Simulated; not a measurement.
# NdScO3 (Pnma): phonons and vibrational spectra

Task: relax NdScO3 (Pnma), then find its harmonic phonons.

Method: DFT PBEsol+U, scalar-relativistic, plane waves, PAW; PAW set soft_1.

In doubt: a part-filled 4f shell, where there is one, can sit in one of many states (steps 2, 3, 4, 5, 7), so energies may not be the lowest and differences between runs may mislead; derivatives with an open 4f shell can jump between states (steps 2, 3, 4, 5, 7), which bears on forces and vibrations.

## 1. Starting point

It takes space group Pnma (No. 62, orthorhombic). The conventional cell has a = 5.777 Å, b = 8.007 Å, c = 5.581 Å, α = 90.00°, β = 90.00°, γ = 90.00°. Nd has 8 O at 2.34 to 2.85 Å nearest. Nearest to Sc lie 6 O at 2.08 to 2.13 Å. O has 2 Sc at 2.10 Å and 2 Nd at 2.34 to 2.43 Å nearest. Nearest to O lie 2 Sc at 2.08 to 2.13 Å and 3 Nd at 2.35 to 2.85 Å. Farther neighbours and most contacts between anions are not listed.

## 2. A magnetic order at the starting cell, magnetic order ferromagnetic

Phonons depend on the magnetic state, so simple orders are compared first, at the starting cell. This run starts ferromagnetic.

The input, input.yaml:

```yaml
crystal:
  lattice:
    - [5.7765, 0.0, 0.0]
    - [0.0, 8.0072, 0.0]
    - [0.0, 0.0, 5.5809]
  atoms:
    - { symbol: Nd, position: [0.9474, 0.25, 0.0128], spin: 3.0 }
    - { symbol: Nd, position: [0.0526, 0.75, 0.9872], spin: 3.0 }
    - { symbol: Nd, position: [0.5526, 0.75, 0.5128], spin: 3.0 }
    - { symbol: Nd, position: [0.4474, 0.25, 0.4872], spin: 3.0 }
    - { symbol: Sc, position: [0.5, 0.0, 0.0] }
    - { symbol: Sc, position: [0.5, 0.5, 0.0] }
    - { symbol: Sc, position: [0.0, 0.0, 0.5] }
    - { symbol: Sc, position: [0.0, 0.5, 0.5] }
    - { symbol: O, position: [0.5427, 0.25, 0.8944] }
    - { symbol: O, position: [0.4573, 0.75, 0.1056] }
    - { symbol: O, position: [0.9573, 0.75, 0.3944] }
    - { symbol: O, position: [0.0427, 0.25, 0.6056] }
    - { symbol: O, position: [0.3039, 0.9427, 0.6983] }
    - { symbol: O, position: [0.6961, 0.4427, 0.3017] }
    - { symbol: O, position: [0.1961, 0.0573, 0.1983] }
    - { symbol: O, position: [0.8039, 0.5573, 0.8017] }
    - { symbol: O, position: [0.6961, 0.0573, 0.3017] }
    - { symbol: O, position: [0.3039, 0.5573, 0.6983] }
    - { symbol: O, position: [0.8039, 0.9427, 0.8017] }
    - { symbol: O, position: [0.1961, 0.4427, 0.1983] }
kpoints:
  mp_grid: { grid: [6, 4, 6] }
hamiltonian:
  xc: pbesol
  hubbard:
    sites: [{ species: Nd, l: f, u_eff: 5.0 }]
    projectors: ortho-atomic
  pseudopotentials: { kind: paw, paw: { folder: soft_1 }, xc_functional: pbe }
scf:
  occupations: { method: gaussian, width: 0.05 }
  max_iter: 100
output:
  forces: true
  stress: true
  eigenvalues: true
  populations: true
magnetization:
  spin_polarized: true
```

Started as:

```sh
$ dft run input.yaml --threads 16 --pin off --max-ram 61440MiB --backend cuda --events-out ev --progress --plain --runs-dir out --max-vram 78GiB
```

Numbers of over 12 decimals in the logs are rounded to 6 here.

The log of the run:

```text
[...]
Occupation matrices written to <dir>
--- Löwdin populations: 20 sites ---
  site symbol       q [e]    m [muB]
     0     Nd     13.0647     3.0383
     1     Nd     13.0647     3.0383
     2     Nd     13.0647     3.0383
     3     Nd     13.0647     3.0383
     4     Sc      9.9350     0.0043
     5     Sc      9.9350     0.0043
     6     Sc      9.9350     0.0043
     7     Sc      9.9350     0.0043
[...]
16      O      6.6330    -0.0151
    17      O      6.6330    -0.0151
    18      O      6.6330    -0.0151
    19      O      6.6330    -0.0151
  spilling = 0.002703 (of n_electrons = 172.000000)
[key lines of the parts left out:]
SCF converged after 21 iterations (9 of them in the search for the orbital order of the open f shells)
```

Wall time 38 s (1 × NVIDIA GB200 with 16 threads of Arm Neoverse V2, shared host); peak memory 2.4 GiB; 7.1 min of CPU time.

Numbers from this step:

```
magnetization          : 12.00 μB
absolute magnetization : 12.36 μB
pressure               : -2.089 GPa
gap on the k-mesh      : 3.700 eV
volume per atom        : 12.91 Å³
gap by spin            : 3.700, 4.244 eV
direct gap on mesh     : 3.700 eV
```

At this level the gap is 3.70 eV on the k-mesh of the self-consistent run, which can miss the band edges. The cell carries a net spin moment of 12.00 μB and an absolute one of 12.36 μB.

## 3. A magnetic order at the starting cell, magnetic order antiferromagnetic within the cell

Phonons depend on the magnetic state, so simple orders are compared first, at the starting cell. This run starts antiferromagnetic within the cell.

input.yaml, as its differences from that of step 2:

```diff
@@ -8,4 +8,4 @@
     - { symbol: Nd, position: [0.0526, 0.75, 0.9872], spin: 3.0 }
-    - { symbol: Nd, position: [0.5526, 0.75, 0.5128], spin: 3.0 }
-    - { symbol: Nd, position: [0.4474, 0.25, 0.4872], spin: 3.0 }
+    - { symbol: Nd, position: [0.5526, 0.75, 0.5128], spin: -3.0 }
+    - { symbol: Nd, position: [0.4474, 0.25, 0.4872], spin: -3.0 }
     - { symbol: Sc, position: [0.5, 0.0, 0.0] }
```

The log of the run:

```text
[...]
Crystal: 20 atoms, lattice volume = 258.137 Å³
Basis set: ecut = 420 eV, 5059 PW (Γ), exchange–correlation on 80×108×80 points (8 copies of the dense FFT grid, shifted against one another)
Bands: 132, of which v1, the nominal top of the filled ones, is band 86 counted from 1 (85 counted from 0)
Symmetry: 4 space group operations
[...]
k-points: 60 of 144
[...]
Occupation matrices written to <dir>
--- Löwdin populations: 20 sites ---
  site symbol       q [e]    m [muB]
     0     Nd     13.0647     3.0392
     1     Nd     13.0647     3.0392
     2     Nd     13.0647    -3.0392
     3     Nd     13.0647    -3.0392
     4     Sc      9.9350     0.0000
     5     Sc      9.9350     0.0000
     6     Sc      9.9350    -0.0000
     7     Sc      9.9350    -0.0000
[...]
16      O      6.6330     0.0062
    17      O      6.6330     0.0062
    18      O      6.6330    -0.0062
    19      O      6.6330    -0.0062
  spilling = 0.002703 (of n_electrons = 172.000000)
[key lines of the parts left out:]
SCF converged after 20 iterations (8 of them in the search for the orbital order of the open f shells)
```

Elapsed: 40 s, on 1 × NVIDIA GB200 with 16 threads; peak memory 2.7 GiB; 7.3 min of CPU time.

The cell carries a net spin moment of 0.00 μB and an absolute one of 12.30 μB, so the moments cancel.

## 4. A magnetic order at the starting cell, magnetic order antiferromagnetic within the cell

Phonons depend on the magnetic state, so simple orders are compared first, at the starting cell. This run starts antiferromagnetic within the cell.

input.yaml, as its differences from that of step 3:

```diff
@@ -7,4 +7,4 @@
     - { symbol: Nd, position: [0.9474, 0.25, 0.0128], spin: 3.0 }
-    - { symbol: Nd, position: [0.0526, 0.75, 0.9872], spin: 3.0 }
-    - { symbol: Nd, position: [0.5526, 0.75, 0.5128], spin: -3.0 }
+    - { symbol: Nd, position: [0.0526, 0.75, 0.9872], spin: -3.0 }
+    - { symbol: Nd, position: [0.5526, 0.75, 0.5128], spin: 3.0 }
     - { symbol: Nd, position: [0.4474, 0.25, 0.4872], spin: -3.0 }
```

The log of the run:

```text
[...]
Crystal: 20 atoms, lattice volume = 258.137 Å³
Basis set: ecut = 420 eV, 5059 PW (Γ), exchange–correlation on 80×108×80 points (8 copies of the dense FFT grid, shifted against one another)
Bands: 132, of which v1, the nominal top of the filled ones, is band 86 counted from 1 (85 counted from 0)
Symmetry: 4 space group operations
[...]
k-points: 48 of 144 (time reversal used)
[...]
Occupation matrices written to <dir>
--- Löwdin populations: 20 sites ---
  site symbol       q [e]    m [muB]
     0     Nd     13.0647     3.0367
     1     Nd     13.0647    -3.0367
     2     Nd     13.0647     3.0367
     3     Nd     13.0647    -3.0367
     4     Sc      9.9350    -0.0000
     5     Sc      9.9350    -0.0000
     6     Sc      9.9350    -0.0000
     7     Sc      9.9350    -0.0000
[...]
16      O      6.6330     0.0011
    17      O      6.6330    -0.0011
    18      O      6.6330     0.0011
    19      O      6.6330    -0.0011
  spilling = 0.002703 (of n_electrons = 172.000000)
[key lines of the parts left out:]
SCF converged after 20 iterations (8 of them in the search for the orbital order of the open f shells)
```

Run time: 42 s. Hardware: 1 × NVIDIA GB200 with 16 threads; peak memory 2.3 GiB; 7.7 min of CPU time.

The cell carries a net spin moment of 0.00 μB and an absolute one of 12.28 μB, so the moments cancel.

## 5. A magnetic order at the starting cell, magnetic order antiferromagnetic within the cell

Phonons depend on the magnetic state, so simple orders are compared first, at the starting cell. This run starts antiferromagnetic within the cell.

input.yaml, as its differences from that of step 4:

```diff
@@ -8,4 +8,4 @@
     - { symbol: Nd, position: [0.0526, 0.75, 0.9872], spin: -3.0 }
-    - { symbol: Nd, position: [0.5526, 0.75, 0.5128], spin: 3.0 }
-    - { symbol: Nd, position: [0.4474, 0.25, 0.4872], spin: -3.0 }
+    - { symbol: Nd, position: [0.5526, 0.75, 0.5128], spin: -3.0 }
+    - { symbol: Nd, position: [0.4474, 0.25, 0.4872], spin: 3.0 }
     - { symbol: Sc, position: [0.5, 0.0, 0.0] }
```

The log of the run:

```text
[...]
Crystal: 20 atoms, lattice volume = 258.137 Å³
Basis set: ecut = 420 eV, 5059 PW (Γ), exchange–correlation on 80×108×80 points (8 copies of the dense FFT grid, shifted against one another)
Bands: 132, of which v1, the nominal top of the filled ones, is band 86 counted from 1 (85 counted from 0)
Symmetry: 4 space group operations
[...]
k-points: 48 of 144 (time reversal used)
[...]
Occupation matrices written to <dir>
--- Löwdin populations: 20 sites ---
  site symbol       q [e]    m [muB]
     0     Nd     13.0647     3.0389
     1     Nd     13.0647    -3.0389
     2     Nd     13.0647    -3.0389
     3     Nd     13.0647     3.0389
     4     Sc      9.9350    -0.0000
     5     Sc      9.9350    -0.0000
     6     Sc      9.9350    -0.0000
     7     Sc      9.9350    -0.0000
[...]
16      O      6.6330    -0.0093
    17      O      6.6330     0.0093
    18      O      6.6330     0.0093
    19      O      6.6330    -0.0093
  spilling = 0.002703 (of n_electrons = 172.000000)
[key lines of the parts left out:]
SCF converged after 20 iterations (8 of them in the search for the orbital order of the open f shells)
```

Elapsed: 41 s, on 1 × NVIDIA GB200 with 16 threads; peak memory 2.4 GiB; 7.3 min of CPU time.

The cell carries a net spin moment of 0.00 μB and an absolute one of 12.33 μB, so the moments cancel.

## 6. The orders compared

An antiferromagnetic start is carried into the relaxation if it ends more than 3 meV per atom below the ferromagnetic start.

Numbers from this step:

* start carried on: ferromagnetic

Orders, by row:

| starting order | atoms | energy from the first start (meV/atom) | largest moment (μB) | gap on mesh (eV) | net moment of the cell (μB) | order kept |
| --- | --- | --- | --- | --- | --- | --- |
| ferromagnetic | 20 | 0 | 2.88 | 3.7 | 12 | yes |
| antiferromagnetic within the cell | 20 | -0.1 | 2.88 | 3.72 | 0 | yes |
| antiferromagnetic within the cell | 20 | -0.1 | 2.88 | 3.79 | 0 | yes |
| antiferromagnetic within the cell | 20 | 0 | 2.88 | 3.8 | 0 | yes |

The start carried on is the ferromagnetic one.

## 7. Bringing the structure to rest

Harmonic phonons are second derivatives at a point where the forces vanish, and they are wanted at zero stress, so atoms and cell are relaxed first.

input.yaml, as its differences from that of step 5:

```diff
@@ -6,6 +6,6 @@
   atoms:
-    - { symbol: Nd, position: [0.9474, 0.25, 0.0128], spin: 3.0 }
-    - { symbol: Nd, position: [0.0526, 0.75, 0.9872], spin: -3.0 }
-    - { symbol: Nd, position: [0.5526, 0.75, 0.5128], spin: -3.0 }
-    - { symbol: Nd, position: [0.4474, 0.25, 0.4872], spin: 3.0 }
+    - { symbol: Nd, position: [0.9474, 0.25, 0.0128], spin: 3.17 }
+    - { symbol: Nd, position: [0.0526, 0.75, 0.9872], spin: 3.17 }
+    - { symbol: Nd, position: [0.5526, 0.75, 0.5128], spin: 3.17 }
+    - { symbol: Nd, position: [0.4474, 0.25, 0.4872], spin: 3.17 }
     - { symbol: Sc, position: [0.5, 0.0, 0.0] }
@@ -27,3 +27,3 @@
 kpoints:
-  mp_grid: { grid: [6, 4, 6] }
+  mp_grid: { grid: [4, 4, 4] }
 hamiltonian:
@@ -35,4 +35,3 @@
 scf:
-  occupations: { method: gaussian, width: 0.05 }
-  max_iter: 100
+  occupations: { method: gaussian, width: 0.02 }
 output:
@@ -44 +43,6 @@
   spin_polarized: true
+relax:
+  adjacent_minimum: "off"
+  f_tol: 0.005
+  max_steps: 80
+  cell: { stress_tol: 0.05 }
```

The log of the run:

```text
[...]
concurrent solve slots: 14 of 16 are kept, ahead of what memory takes: no pass of the eigensolver takes more rounds on 14
[...]
Crystal: 20 atoms, lattice volume = 258.137 Å³
Basis set: ecut = 420 eV, 5059 PW (Γ), exchange–correlation on 80×108×80 points (8 copies of the dense FFT grid, shifted against one another)
Bands: 117, of which v1, the nominal top of the filled ones, is band 86 counted from 1 (85 counted from 0)
Symmetry: 8 space group operations
[...]
k-points: 27 of 64
[...]
Starting moments: Σ|m| = 12.68 μB on 4 of 20 sites
[...]
SCF iter   1: F=—  HF=-44139.030804 eV  |F-HF|=—  |Δ(HF+E_count)|=         —  Δρ=4.48e-2 (↑4.48e-2 ↓2.91e-2)  dr2=1.21e1  dr2_m=3.42e-1  M=12.000 μB ∫|m|=13.820 μB  β_m=0.30  ethr=3.10e-3  ⟨swp⟩=6.4  Hψ=24044  notcnv=0  defer=18
[...]
spin=Collinear: Kerker preconditioning applied to the charge; magnetization (m = ρ↑ − ρ↓) channel mixes plain (no charge-response kernel on spin).
SCF iter   2: F=—  HF=-44140.569265 eV  |F-HF|=—  |Δ(HF+E_count)|=    1.54e0  Δρ=3.22e-2 (↑3.22e-2 ↓1.75e-2)  dr2=4.91e0  dr2_m=3.77e-1  M=12.000 μB ∫|m|=13.538 μB  β_m=0.65  ethr=3.10e-3  ⟨swp⟩=2.7  Hψ=10660  notcnv=0  defer=805
[...]
SCF iter   6: F=—  HF=-44154.757539 eV  |F-HF|=—  |Δ(HF+E_count)|=   2.80e-1  Δρ=4.09e-3 (↑4.09e-3 ↓2.53e-3)  dr2=4.34e-2  dr2_m=9.10e-3  M=12.000 μB ∫|m|=12.521 μB  β_m=0.74  ethr=1.34e-4  ⟨swp⟩=3.6  Hψ=12250  notcnv=0  defer=964
[...]
SCF 1 converged in 60 iterations: F = -44155.919624 eV  dr2 = 2.39e-8
[...]
relax step   1: F+E_penalty+E_count = -44155.91962427 eV  Δ(F+E_penalty+E_count) = +0.000e0 eV  max|allowed force component| = 1.523e-1 eV/Å  Δτ_max = 0.0000 Å  P = -2.089 GPa  Ω = 258.137 Å³  (60 SCF iters, dr2 threshold 1.00e-7 eV, accepted)
[...]
relax step   2: F+E_penalty+E_count = -44155.94253117 eV  Δ(F+E_penalty+E_count) = -2.291e-2 eV  max|allowed force component| = 1.932e-1 eV/Å  Δτ_max = 0.0491 Å  P = +1.165 GPa  Ω = 253.245 Å³  energy of the carried Pulay correction = +1.060e-2 eV  (9 SCF iters, dr2 threshold 2.00e-6 eV, accepted)
[...]
relax step   3: F+E_penalty+E_count = -44155.96437048 eV  Δ(F+E_penalty+E_count) = -2.184e-2 eV  max|allowed force component| = 6.652e-2 eV/Å  Δτ_max = 0.0265 Å  P = +0.035 GPa  Ω = 254.897 Å³  energy of the carried Pulay correction = +6.996e-3 eV  (8 SCF iters, dr2 threshold 2.00e-6 eV, accepted)
[...]
relax step   4: F+E_penalty+E_count = -44155.96545019 eV  Δ(F+E_penalty+E_count) = -1.080e-3 eV  max|allowed force component| = 4.421e-2 eV/Å  Δτ_max = 0.0030 Å  P = -0.037 GPa  Ω = 254.972 Å³  energy of the carried Pulay correction = +6.834e-3 eV  (5 SCF iters, dr2 threshold 2.77e-7 eV, accepted)
[...]
relax step   5: F+E_penalty+E_count = -44155.96655912 eV  Δ(F+E_penalty+E_count) = -1.109e-3 eV  max|allowed force component| = 1.192e-2 eV/Å  Δτ_max = 0.0127 Å  P = -0.028 GPa  Ω = 254.976 Å³  energy of the carried Pulay correction = +6.825e-3 eV  (13 SCF iters, dr2 threshold 1.22e-7 eV, accepted)
[...]
relax step   6: F+E_penalty+E_count = -44155.96685210 eV  Δ(F+E_penalty+E_count) = -2.930e-4 eV  max|allowed force component| = 6.457e-4 eV/Å  Δτ_max = 0.0029 Å  P = +0.007 GPa  Ω = 254.907 Å³  energy of the carried Pulay correction = +6.974e-3 eV  (21 SCF iters, dr2 threshold 8.88e-9 eV, accepted)
[...]
relax step   7: F+E_penalty+E_count = -44155.96079276 eV  Δ(F+E_penalty+E_count) = +6.059e-3 eV  max|allowed force component| = 7.106e-4 eV/Å  Δτ_max = 0.0000 Å  P = -0.043 GPa  Ω = 254.907 Å³  stress off target by 5.34e-2 GPa  SCF on the basis re-selected at this cell (its energy is not comparable with the rows above)  (20 SCF iters)
[...]
relax step   8: F+E_penalty+E_count = -44155.96094866 eV  Δ(F+E_penalty+E_count) = -1.559e-4 eV  max|allowed force component| = 1.456e-4 eV/Å  Δτ_max = 0.0004 Å  P = +0.000 GPa  Ω = 254.841 Å³  energy of the carried Pulay correction = +1.441e-4 eV  (5 SCF iters, dr2 threshold 7.13e-9 eV, accepted)
[...]
relax step   9: F+E_penalty+E_count = -44155.96071775 eV  Δ(F+E_penalty+E_count) = +2.309e-4 eV  max|allowed force component| = 1.338e-4 eV/Å  Δτ_max = 0.0000 Å  P = -0.000 GPa  Ω = 254.841 Å³  stress off target by 6.06e-4 GPa  SCF on the basis re-selected at this cell (its energy is not comparable with the rows above)  (12 SCF iters)
[...]
Occupation matrices written to <dir>
--- Relaxed structure (7 steps of the walk, 7 accepted, 2 SCFs on fresh bases) ---
  F+E_penalty+E_count = -44155.96071775 eV   max|allowed force component| = 1.338e-4 eV/Å   (the final SCF, on the basis selected at the relaxed cell)
  cell:  # Å, volume = 254.8405 Å³
    - [5.766862, 0.0, 0.0]
    - [0.0, 7.964481, 0.0]
    - [0.0, 0.0, 5.548447]
  atoms:
    - { symbol: Nd, position: [0.944106, 0.25, 0.014488] }
    - { symbol: Nd, position: [0.055894, 0.75, 0.985512] }
    - { symbol: Nd, position: [0.555894, 0.75, 0.514488] }
    - { symbol: Nd, position: [0.444106, 0.25, 0.485512] }
    - { symbol: Sc, position: [0.5, 0, 0] }
    - { symbol: Sc, position: [0.5, 0.5, 0] }
    - { symbol: Sc, position: [1.4639967013566923e-19, 0, 0.500000] }
    - { symbol: Sc, position: [1.4639967013566923e-19, 0.5, 0.500000] }
    - { symbol: O, position: [0.541300, 0.25, 0.890673] }
    - { symbol: O, position: [0.458700, 0.75, 0.109327] }
    - { symbol: O, position: [0.958700, 0.75, 0.390673] }
    - { symbol: O, position: [0.041300, 0.25, 0.609327] }
    - { symbol: O, position: [0.301343, 0.942337, 0.697911] }
    - { symbol: O, position: [0.698657, 0.442337, 0.302089] }
    - { symbol: O, position: [0.198657, 0.057663, 0.197911] }
    - { symbol: O, position: [0.801343, 0.557663, 0.802089] }
    - { symbol: O, position: [0.698657, 0.057663, 0.302089] }
    - { symbol: O, position: [0.301343, 0.557663, 0.697911] }
    - { symbol: O, position: [0.801343, 0.942337, 0.802089] }
    - { symbol: O, position: [0.198657, 0.442337, 0.197911] }
--- Löwdin populations: 20 sites ---
  site symbol       q [e]    m [muB]
     0     Nd     13.0776     3.0370
     1     Nd     13.0776     3.0370
     2     Nd     13.0776     3.0370
     3     Nd     13.0776     3.0370
     4     Sc      9.9428     0.0046
     5     Sc      9.9428     0.0046
     6     Sc      9.9428     0.0046
     7     Sc      9.9428     0.0046
     8      O      6.6103    -0.0144
     9      O      6.6103    -0.0144
    10      O      6.6103    -0.0144
    11      O      6.6103    -0.0144
    12      O      6.6274    -0.0147
    13      O      6.6274    -0.0147
    14      O      6.6274    -0.0147
    15      O      6.6274    -0.0147
    16      O      6.6274    -0.0147
    17      O      6.6274    -0.0147
    18      O      6.6274    -0.0147
    19      O      6.6274    -0.0147
  spilling = 0.002662 (of n_electrons = 172.000000)
```

It took 37 s on 1 × NVIDIA GB200 with 16 threads; peak memory 2 GiB; 4.8 min of CPU time.

Step by step:

```csv
step,energy less that of the first step (eV),largest force component (eV/Å),pressure (GPa),volume (Å³)
1,0.0000,0.1523,-2.09,258.14
2,-0.0229,0.1932,1.17,253.25
3,-0.0447,0.0665,0.04,254.90
4,-0.0458,0.0442,-0.04,254.97
5,-0.0469,0.0119,-0.03,254.98
6,-0.0472,0.0006,0.01,254.91
7,-0.0412,0.0007,-0.04,254.91
8,-0.0413,0.0001,0.00,254.84
9,-0.0411,0.0001,0.00,254.84
```

The log counts 2 steps on a newly chosen plane-wave basis, not all of them marked here; energy and pressure can jump at such steps.

The run keeps the 8 symmetry operations that it works with, so distortions that break them were not tested.

```csv
"conventional cell, symmetrised",before,after,change
a (Å),5.777,5.767,-0.2 %
b (Å),8.007,7.964,-0.5 %
c (Å),5.581,5.548,-0.6 %
volume (Å³/atom),12.91,12.74,-1.3 %
```

The atoms that moved most (Å, as changes of fractional coordinates times the final cell):

| atom | dx | dy | dz | length |
| --- | --- | --- | --- | --- |
| O9 | -0.008 | 0.000 | -0.021 | 0.022 |
| O10 | 0.008 | 0.000 | 0.021 | 0.022 |
| O12 | -0.008 | 0.000 | 0.021 | 0.022 |
| O11 | 0.008 | 0.000 | -0.021 | 0.022 |
| Nd2 | 0.019 | 0.000 | -0.009 | 0.021 |
| Nd4 | -0.019 | 0.000 | -0.009 | 0.021 |
| Nd1 | -0.019 | 0.000 | 0.009 | 0.021 |
| Nd3 | 0.019 | 0.000 | 0.009 | 0.021 |

Numbers from this step:

| Property | Result |
| --- | --- |
| magnetization | 12 μB |
| absolute magnetization | 12.36 μB |
| pressure | -4.88e-4 GPa |
| gap on the k-mesh | 3.748 eV |
| volume per atom | 12.74 Å³ |
| gap by spin | 3.748, 4.233 eV |
| direct gap on mesh | 3.748 eV |

In this step the volume went from 12.91 to 12.74 Å³/atom.

(Continued in part 2 of 3.)

[Logs are printed without paths, hosts, clocks, repeated set-up lines and the standing remarks that a program may print on its own settings, such as how far it seeks lower states.]

[Hosts, paths, dates, database ids (printed as entryN), source tags and the programs' standing remarks are cut or masked in the printed files.]
